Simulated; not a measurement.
# AlH3 (Fd-3m): Sc_Al, q = −1

How does the lattice of AlH3 (Fd-3m) respond to Sc_Al at charge −1, and which states lie at the filling edge? The model is a cell of 64 host atoms with 1 Al taken out and 1 Sc put in.

Calculated with an electronic-structure code; plane-wave PAW DFT, PBEsol and r2SCAN; relaxation and single points of a defect supercell at fixed charge in a uniform background.

Report form: the programs' logs are mostly left out.

**1. Set-up**

The cell holds 64 atoms: 15 Al, 1 Sc and 48 H. Cell: a = 9.021 Å, b = 9.021 Å, c = 9.021 Å, α = 90.0°, β = 90.0°, γ = 90.0°. It derives from AlH3 (space group Fd-3m). Nearest the centre at fractional (0.625, 0.375, 0.375): Sc3 at 0.00 Å, H20 at 1.72 Å, H51 at 1.72 Å, H43 at 1.72 Å, H40 at 1.72 Å, H63 at 1.72 Å, H27 at 1.72 Å, Al6 at 3.19 Å. The cell carries charge −1.

The host's dielectric constants go in as inputs: 3.61 for the electrons alone, 7.73 with the ions, from a response run on this crystal (DFPT, PBEsol) at that run's own cell.

The cell's shortest repeat is 9.0 Å.

The run is spin-polarised, with the moment locked to 1 μB.

**2. Geometry, PBEsol**

Each atom starts 0.05 Å or so off its site in a random direction: a symmetric start keeps its symmetry, and would miss off-centre moves and Jahn–Teller distortions. Forces are taken at one point at (¼, ¼, ¼). The cell holds 1 electron more than the neutral one, with a uniform background that keeps it neutral on the whole. The electron count is odd, so at least one spin is unpaired; this run locks the moment at 1 μB.

The input, qm1_M1.relax/input.yaml:

```yaml
crystal:
  lattice:
    - [9.02102757, 0.0, 0.0]
    - [0.0, 9.02102757, 0.0]
    - [0.0, 0.0, 9.02102757]
  atoms:
    - { symbol: Al, position: [0.125, 0.375, 0.875] }
    - { symbol: Al, position: [0.125, 0.875, 0.375] }
    - { symbol: Sc, position: [0.625, 0.375, 0.375], spin: 1.0 }
    - { symbol: Al, position: [0.625, 0.875, 0.875] }
    - { symbol: Al, position: [0.375, 0.125, 0.875] }
    - { symbol: Al, position: [0.375, 0.625, 0.375] }
    - { symbol: Al, position: [0.875, 0.125, 0.375] }
    - { symbol: Al, position: [0.875, 0.625, 0.875] }
    - { symbol: Al, position: [0.375, 0.375, 0.625] }
    - { symbol: Al, position: [0.375, 0.875, 0.125] }
    - { symbol: Al, position: [0.875, 0.375, 0.125] }
    - { symbol: Al, position: [0.875, 0.875, 0.625] }
    - { symbol: Al, position: [0.125, 0.125, 0.625] }
    - { symbol: Al, position: [0.125, 0.625, 0.125] }
    - { symbol: Al, position: [0.625, 0.125, 0.125] }
    - { symbol: Al, position: [0.625, 0.625, 0.625] }
    - { symbol: H, position: [0.0, 0.0, 0.30329928] }
    - { symbol: H, position: [0.0, 0.5, 0.80329928] }
    - { symbol: H, position: [0.5, 0.0, 0.80329928] }
    - { symbol: H, position: [0.5, 0.5, 0.30329928] }
    - { symbol: H, position: [0.0, 0.0, 0.69670072] }
    - { symbol: H, position: [0.0, 0.5, 0.19670072] }
    - { symbol: H, position: [0.5, 0.0, 0.19670072] }
    - { symbol: H, position: [0.5, 0.5, 0.69670072] }
    - { symbol: H, position: [0.0, 0.30329928, 0.0] }
    - { symbol: H, position: [0.0, 0.80329928, 0.5] }
    - { symbol: H, position: [0.5, 0.30329928, 0.5] }
    - { symbol: H, position: [0.5, 0.80329928, 0.0] }
    - { symbol: H, position: [0.0, 0.19670072, 0.5] }
    - { symbol: H, position: [0.0, 0.69670072, 0.0] }
    - { symbol: H, position: [0.5, 0.19670072, 0.0] }
    - { symbol: H, position: [0.5, 0.69670072, 0.5] }
    - { symbol: H, position: [0.30329928, 0.0, 0.0] }
    - { symbol: H, position: [0.30329928, 0.5, 0.5] }
    - { symbol: H, position: [0.80329928, 0.0, 0.5] }
    - { symbol: H, position: [0.80329928, 0.5, 0.0] }
    - { symbol: H, position: [0.19670072, 0.0, 0.5] }
    - { symbol: H, position: [0.19670072, 0.5, 0.0] }
    - { symbol: H, position: [0.69670072, 0.0, 0.0] }
    - { symbol: H, position: [0.69670072, 0.5, 0.5] }
    - { symbol: H, position: [0.25, 0.25, 0.94670072] }
    - { symbol: H, position: [0.25, 0.75, 0.44670072] }
    - { symbol: H, position: [0.75, 0.25, 0.44670072] }
    - { symbol: H, position: [0.75, 0.75, 0.94670072] }
    - { symbol: H, position: [0.25, 0.25, 0.55329928] }
    - { symbol: H, position: [0.25, 0.75, 0.05329928] }
    - { symbol: H, position: [0.75, 0.25, 0.05329928] }
    - { symbol: H, position: [0.75, 0.75, 0.55329928] }
    - { symbol: H, position: [0.25, 0.44670072, 0.75] }
    - { symbol: H, position: [0.25, 0.94670072, 0.25] }
    - { symbol: H, position: [0.75, 0.44670072, 0.25] }
    - { symbol: H, position: [0.75, 0.94670072, 0.75] }
    - { symbol: H, position: [0.25, 0.05329928, 0.75] }
    - { symbol: H, position: [0.25, 0.55329928, 0.25] }
    - { symbol: H, position: [0.75, 0.05329928, 0.25] }
    - { symbol: H, position: [0.75, 0.55329928, 0.75] }
    - { symbol: H, position: [0.44670072, 0.25, 0.75] }
    - { symbol: H, position: [0.44670072, 0.75, 0.25] }
    - { symbol: H, position: [0.94670072, 0.25, 0.25] }
    - { symbol: H, position: [0.94670072, 0.75, 0.75] }
    - { symbol: H, position: [0.05329928, 0.25, 0.75] }
    - { symbol: H, position: [0.05329928, 0.75, 0.25] }
    - { symbol: H, position: [0.55329928, 0.25, 0.25] }
    - { symbol: H, position: [0.55329928, 0.75, 0.75] }
  host:
    repeats: [1, 1, 1]
    atoms:
      - { symbol: Al, position: [0.125, 0.375, 0.875] }
      - { symbol: Al, position: [0.125, 0.875, 0.375] }
      # ... 62 more atoms of the perfect host
total_charge: -1
basis:
  ecutwfc: 420
  xc_grid: 2
hamiltonian:
  xc: pbesol
kpoints:
  mp_grid: { grid: [1, 1, 1], shift: [0.25, 0.25, 0.25] }
magnetization:
  spin_polarized: true
  initial_magnetization: 1
  spin_locking: { lock_magnetization: hard }
scf:
  occupations: { method: fixed }
  max_iter: 60
output:
  forces: true
  charged_corrections:
    epsilon: 3.61
    static_epsilon: 7.73
    defect_position: [0.625, 0.375, 0.375]
relax:
  f_tol: 0.02
  max_steps: 80
  random_displacement: { amplitude: 0.05, seed: 7683 }
checkpoint:
  write: "../qm1_M1.relax.run"
  compress: false
  write_wavefunctions: true
  write_every: 100000
```

Command:

```
dft run input.yaml --threads 4 --pin off --max-ram 7536MiB --backend cpu --events-out ev --progress --plain --runs-dir out
```

Wall time 99 s (4 threads of Arm Neoverse V1, shared host); peak memory 1.2 GiB; 6.4 min of CPU time.

Relaxation path:

| step | energy less that of the first step (eV) | largest force component (eV/Å) |
| --- | --- | --- |
| 1 | 0.0000 | 2.2443 |
| 2 | -1.8019 | 0.4234 |
| 3 | -1.9495 | 0.0551 |
| 4 | -1.9547 | 0.0356 |
| 5 | -1.9559 | 0.0214 |
| 6 | -1.9573 | 0.0146 |
| 7 | -1.9586 | 0.0187 |
| 8 | -1.9608 | 0.0278 |
| 9 | -1.9637 | 0.0293 |
| 10 | -1.9652 | 0.1164 |
| 11 | -1.9719 | 0.0615 |
| 12 | -1.9801 | 0.0386 |
| 13 | -2.0001 | 0.1031 |
| 14 | -2.0336 | 0.1011 |
| 15 | -2.0532 | 0.1501 |
| 16 | -2.0488 | 0.0809 |
| 17 | -2.0606 | 0.0199 |

Relaxation step 16 was tried and not accepted.

The atoms that moved most (Å, from the sites as typed, ahead of the random displacement, the mean shift of all atoms taken out):

| atom | dx | dy | dz | length |
| --- | --- | --- | --- | --- |
| H34 | 0.712 | -0.422 | -0.423 | 0.930 |
| H20 | 0.352 | 0.508 | -0.269 | 0.674 |
| H27 | 0.347 | -0.284 | 0.475 | 0.653 |
| H63 | -0.402 | -0.033 | -0.066 | 0.409 |
| H43 | 0.253 | 0.139 | 0.035 | 0.291 |
| H59 | 0.068 | -0.200 | -0.196 | 0.289 |
| H58 | -0.046 | 0.263 | 0.104 | 0.287 |
| H51 | 0.254 | 0.036 | 0.121 | 0.284 |

The largest force component ends at 0.0199 eV/Å, within the tolerance of 0.02 eV/Å. The energy fell by 2.06 eV, counted from the randomly displaced start.

Neighbours of Sc3 at the end:

| atom | distance (Å) |
| --- | --- |
| H63 | 1.932 |
| H20 | 1.950 |
| H40 | 1.950 |
| H27 | 1.951 |
| H51 | 1.967 |
| H43 | 1.968 |
| H34 | 2.237 |
| Al6 | 2.978 |
| Al9 | 2.979 |

**3. Single point on the relaxed structure**

Defect states can disperse in a cell of this size, so the energy is taken again at a 2×2×2 shifted mesh, on the relaxed structure. This run also reports how far each state near the gap is spread, and the spin density at the nuclei.

The sampling is now a 2×2×2 shifted mesh.

The input, qm1_M1.point/input.yaml:

```yaml
crystal:
  checkpoint: "../qm1_M1.relax.run"
  host: checkpoint
total_charge: -1
basis:
  ecutwfc: 420
  xc_grid: 2
hamiltonian:
  xc: pbesol
kpoints:
  mp_grid: { grid: [2, 2, 2], shift: [0.5, 0.5, 0.5] }
magnetization:
  spin_polarized: true
  initial_magnetization: 1
  spin_locking: { lock_magnetization: hard }
scf:
  occupations: { method: fermi_dirac, width: 0.01 }
  max_iter: 60
output:
  forces: true
  eigenvalues: true
  charged_corrections:
    epsilon: 3.61
    static_epsilon: 7.73
    defect_position: [0.625, 0.375, 0.375]
  eigenstates: { localisation: true }
  populations: true
  efg: {}
  band_densities: [{ bands: [v1, v1] }, { bands: [c1, c1] }]
  write_density: true
  write_potential: true
  volumetric_format: npy
checkpoint:
  read: "../qm1_M1.relax.run"
  write: "../qm1_M1.point.run"
  compress: false
  write_wavefunctions: false
  write_every: 100000
```

The job ended after 50 s (4 threads; peak memory 2.1 GiB; 3.2 min of CPU time).

Under PBEsol at a 2×2×2 shifted mesh the largest force component on this structure is 0.04 eV/Å.

From eigenstates.tsv, first k-point; energies on the run's zero. The participation number counts the atoms that a state is spread over, of 64; bands count from 0.

| spin | band | energy (eV) | occupation | participation | largest share on | share |
| --- | --- | --- | --- | --- | --- | --- |
| down | 46 | -1.073 | 1.00 | 35.7 | H43 | 0.06 |
| down | 47 | -0.844 | 1.00 | 35.2 | H32 | 0.05 |
| down | 48 | -0.804 | 1.00 | 42.5 | H59 | 0.05 |
| down | 49 | -0.673 | 1.00 | 34.2 | H43 | 0.06 |
| down | 50 | -0.416 | 1.00 | 38.8 | H25 | 0.04 |
| down | 51 | -0.368 | 1.00 | 35.9 | H64 | 0.06 |
| down | 52 | 3.170 | 0.00 | 10.8 | Sc3 | 0.27 |
| down | 53 | 3.276 | 0.00 | 21.5 | Sc3 | 0.18 |
| down | 54 | 3.447 | 0.00 | 45.3 | Sc3 | 0.08 |
| down | 55 | 3.463 | 0.00 | 12.3 | Sc3 | 0.26 |
| down | 56 | 3.484 | 0.00 | 41.2 | Sc3 | 0.07 |
| up | 47 | -0.859 | 1.00 | 35.6 | H32 | 0.05 |
| up | 48 | -0.829 | 1.00 | 42.7 | H59 | 0.05 |
| up | 49 | -0.695 | 1.00 | 34.9 | H51 | 0.05 |
| up | 50 | -0.430 | 1.00 | 38.8 | H25 | 0.04 |
| up | 51 | -0.388 | 1.00 | 36.6 | H64 | 0.06 |
| up | 52 | 2.471 | 1.00 | 5.3 | Sc3 | 0.41 |
| up | 53 | 3.133 | 0.00 | 5.9 | Sc3 | 0.39 |
| up | 54 | 3.373 | 0.00 | 39.5 | Sc3 | 0.10 |
| up | 55 | 3.378 | 0.00 | 39.2 | Sc3 | 0.10 |
| up | 56 | 3.437 | 0.00 | 43.2 | Al16 | 0.06 |
| up | 57 | 3.697 | 0.00 | 39.6 | Al1 | 0.06 |

Under PBEsol at the first k-point of a 2×2×2 shifted mesh, the highest filled state is spin up, spread over 5 of 64 atoms, and the lowest empty one, 0.66 eV above it, is spin up, spread over 6 of 64 atoms.

Löwdin populations of the atoms near the centre, and their excess over far atoms of the same element, which can also hold differences between inequivalent host sites (the log counts sites from 0):

| atom | distance from the centre (Å) | electrons | excess |
| --- | --- | --- | --- |
| Sc3 | 0.18 | 10.248 | - |
| H43 | 1.82 | 1.217 | 0.010 |
| H51 | 1.84 | 1.217 | 0.010 |
| H40 | 1.93 | 1.212 | 0.005 |
| H63 | 1.97 | 1.232 | 0.025 |
| H27 | 2.01 | 1.205 | -0.002 |
| H20 | 2.04 | 1.205 | -0.002 |
| H34 | 2.41 | 1.189 | -0.018 |

The largest moments in the atoms' spheres: Sc3 0.28, H47 0.01, H55 0.01, H24 0.01, H32 0.01, H63 0.00 μB.

Contact couplings A = (2/3) μ0 ge μB gN μN ρs / (2S h), for each element's most abundant magnetic isotope:

| atom | isotope | distance from the centre (Å) | contact spin density (e/Å³) | A (MHz) |
| --- | --- | --- | --- | --- |
| Sc3 | 45Sc | 0.18 | -0.287 | -46.2 |
| Al15 | 27Al | 3.06 | 0.154 | 26.6 |
| H47 | 1H | 3.31 | 0.0322 | 21.3 |
| H55 | 1H | 3.27 | 0.0318 | 21.1 |
| Al4 | 27Al | 6.30 | 0.115 | 19.8 |
| H24 | 1H | 3.47 | 0.0220 | 14.6 |
| H32 | 1H | 3.50 | 0.0217 | 14.4 |
| Al2 | 27Al | 6.25 | 0.0794 | 13.7 |
| Al1 | 27Al | 6.25 | 0.0780 | 13.5 |
| H27 | 1H | 2.01 | -0.0160 | -10.6 |

Spin density in the ac plane at fractional y = 0.375, through the centre, with atoms of Al and Sc within 0.45 Å of it.

Ten even steps from '_' (0.00 e/Å³) to '@' (0.25 e/Å³), each cell a mean:
```
__________________________________________________
__________________________________________________
__________________________________________________
__________________________________________________
__________________________________________________
__________________________________________________
__________________________________________________
__________________________________________________
__________________________________________________
__________________________________________________
__________________________________________________
__________________________________________________
____________________________..____....____________
____________________________----====..____________
________________________..--##@@##--______________
______________________..::**####++________________
________________________..::..::--..______________
________________________________....______________
__________________________________________________
__________________________________________________
__________________________________________________
__________________________________________________
__________________________________________________
__________________________________________________
```
Columns run along a (9.0 Å), rows up along c (9.0 Å). Atoms in or near the plane, at fractional coordinates: Al at (0.12, 0.86), Sc at (0.61, 0.38), Al at (0.39, 0.63), Al at (0.87, 0.13).

Valence density in the ac plane at fractional y = 0.375, through the centre, with atoms of Al and Sc within 0.45 Å of it. It is the smooth field of the valence electrons, not physical close to the nuclei.

Values in e/Å³, 13 rows by 16 columns, each cell a mean:
```
0.4 0.2 0.2 0.2 0.1 0.0 0.0 0.0 0.0 0.0 0.0 0.0 0.1 0.1 0.1 0.3
0.2 0.1 0.1 0.2 0.1 0.0 0.0 0.0 0.0 0.0 0.0 0.0 0.0 0.0 0.0 0.1
0.2 0.1 0.1 0.2 0.2 0.1 0.1 0.1 0.0 0.0 0.0 0.0 0.0 0.0 0.0 0.1
0.1 0.1 0.2 0.3 0.4 0.2 0.2 0.2 0.1 0.0 0.0 0.0 0.0 0.0 0.0 0.0
0.0 0.0 0.1 0.1 0.2 0.1 0.1 0.1 0.2 0.1 0.0 0.0 0.0 0.0 0.0 0.0
0.0 0.0 0.0 0.0 0.1 0.1 0.1 0.2 0.2 0.1 0.1 0.0 0.0 0.0 0.0 0.0
0.0 0.0 0.0 0.0 0.1 0.2 0.3 0.2 0.2 0.5 0.4 0.1 0.1 0.0 0.0 0.0
0.0 0.0 0.0 0.0 0.0 0.1 0.2 0.1 1.1 5.1 4.1 0.6 0.1 0.1 0.0 0.0
0.0 0.0 0.0 0.0 0.0 0.0 0.1 0.1 1.0 4.5 3.7 0.6 0.2 0.1 0.0 0.0
0.1 0.0 0.0 0.0 0.0 0.0 0.0 0.1 0.1 0.3 0.3 0.2 0.3 0.3 0.1 0.1
0.1 0.1 0.0 0.0 0.0 0.0 0.0 0.0 0.0 0.0 0.1 0.1 0.2 0.2 0.1 0.2
0.1 0.1 0.0 0.0 0.0 0.0 0.0 0.0 0.0 0.0 0.0 0.1 0.2 0.1 0.1 0.2
0.3 0.1 0.1 0.1 0.0 0.0 0.0 0.0 0.0 0.0 0.0 0.1 0.1 0.2 0.2 0.3
```
Columns run along a (9.0 Å), rows up along c (9.0 Å). Atoms in or near the plane, at fractional coordinates: Al at (0.12, 0.86), Sc at (0.61, 0.38), Al at (0.39, 0.63), Al at (0.87, 0.13).

Electrostatic potential energy in the ac plane at fractional y = 0.375, through the centre, with atoms of Al and Sc within 0.45 Å of it. With pseudopotentials it is smooth inside the atoms' cores, unlike the true potential.

Values in eV, 13 rows by 16 columns, each cell a mean:
```
 -3 -10 -11  -3   3   5   5   5   6   6   6   5   5   4   3   2
-10 -10  -9 -12   1   4   5   5   5   6   6   6   5   5   5   2
 -5 -14 -14  -7   2   3   3   3   5   5   6   6   6   5   5   3
  3   0   0   1  -1  -7 -11  -6   2   5   5   6   6   6   5   5
  5   5   5   3  -4 -14  -7 -15  -2   4   5   6   6   6   6   6
  6   5   5   4  -1 -12 -13 -11   0   3   4   5   6   6   6   6
  6   5   5   5   4   1  -2   0  -2  -8  -7   1   5   6   6   6
  6   6   6   5   5   4   3   0 -13 -18 -18  -9   3   5   6   6
  5   6   6   6   6   5   4   1 -13 -18 -18  -8   2   5   5   5
  4   5   6   6   6   6   5   4  -1  -6  -5   1   1  -1  -2   2
  2   5   5   5   6   6   6   5   4   3   3   3  -5 -13 -13  -9
  1   5   5   5   5   6   6   6   5   5   5   3  -8 -12  -9 -13
  2   3   3   4   5   5   6   6   5   5   5   4   0  -8  -9  -3
```
Columns run along a (9.0 Å; values clipped at the 3rd and 97th percentile), rows up along c (9.0 Å). Atoms in or near the plane, at fractional coordinates: Al at (0.12, 0.86), Sc at (0.61, 0.38), Al at (0.39, 0.63), Al at (0.87, 0.13).

**4. Single point, r2SCAN**

r2SCAN on the same structure is run to see how far the result rests on the functional, though not on the errors that semilocal functionals share; the sampling changes too, to one point at (¼, ¼, ¼), so differences hold both changes.

The sampling is now one point at (¼, ¼, ¼).

The input, qm1_M1.r2scan/input.yaml:

```yaml
crystal:
  checkpoint: "../qm1_M1.relax.run"
  host: checkpoint
total_charge: -1
basis:
  ecutwfc: 500
  xc_grid: 2
hamiltonian:
  xc: r2scan
kpoints:
  mp_grid: { grid: [1, 1, 1], shift: [0.25, 0.25, 0.25] }
magnetization:
  spin_polarized: true
  initial_magnetization: 1
  spin_locking: { lock_magnetization: hard }
scf:
  occupations: { method: fermi_dirac, width: 0.01 }
  max_iter: 60
output:
  forces: true
  eigenvalues: true
  charged_corrections:
    epsilon: 3.61
    static_epsilon: 7.73
    defect_position: [0.625, 0.375, 0.375]
checkpoint:
  write: "../qm1_M1.r2scan.run"
  compress: false
  write_wavefunctions: false
  write_every: 100000
```

It took 35 s on 4 threads; peak memory 1.8 GiB.

Under r2SCAN at one point at (¼, ¼, ¼) the largest force component on this structure is 0.22 eV/Å, so it isn't at rest in these settings. Filled and empty levels lie 1.12 eV apart, against 0.66 eV under PBEsol at the same k-points.

The largest moments in the atoms' spheres: Sc3 0.30, H47 0.01, H55 0.01, H24 0.01, H32 0.01, H27 0.00 μB.

**5. Summary of results**

| Quantity | Value |
| --- | --- |
| charge | −1 |
| total moment | 1.00 μB, locked in the input |
| energy gained in the first finished relaxation of this state as set up | 2.06 eV, from the randomly displaced start |
| largest displacement from the ideal sites (PBEsol) | 0.93 Å |
| neighbours of Sc3 (PBEsol) | H 1.93, H 1.95, H 1.95, H 1.95, H 1.97, H 1.97 Å |
| move of Sc3 off its site | 0.17 Å |
| highest filled state at the first k-point | spin up, spread over 5 of 64 atoms |
| lowest empty state at the first k-point | 0.66 eV above it, spin up, spread over 6 of 64 atoms |
| largest contact hyperfine coupling | -46 MHz (45Sc, Sc3) |

What this shows: At charge −1 the cell relaxes by 2.06 eV from its start (a figure that depends in part on that start) in its first finished relaxation; after the last one (PBEsol) atoms stand up to 0.93 Å from the ideal sites; at the first k-point the highest filled state is spread over 5 of 64 atoms and the lowest empty one lies 0.66 eV above it. The energy fell by 2.061 eV from the randomly displaced start; against the sites as typed, H34 ends farthest off, by 0.93 Å, once the mean shift is taken out. Keep in mind: PBEsol makes the gap too small and tends to spread out bound carriers.

[Logs are printed without paths, hosts, clocks, repeated set-up lines and the standing remarks that a program may print on its own settings, such as how far it seeks lower states.]

[Hosts, paths, dates, database ids (printed as entryN), source tags and the programs' standing remarks are cut or masked in the printed files.]

[A defect's name tells the site on which it was built; relaxed atoms can leave that site.]

[For some hosts the program warned that the k-mesh of the response run may be too coarse for force constants and the static dielectric constant; such warnings are not shown here.]
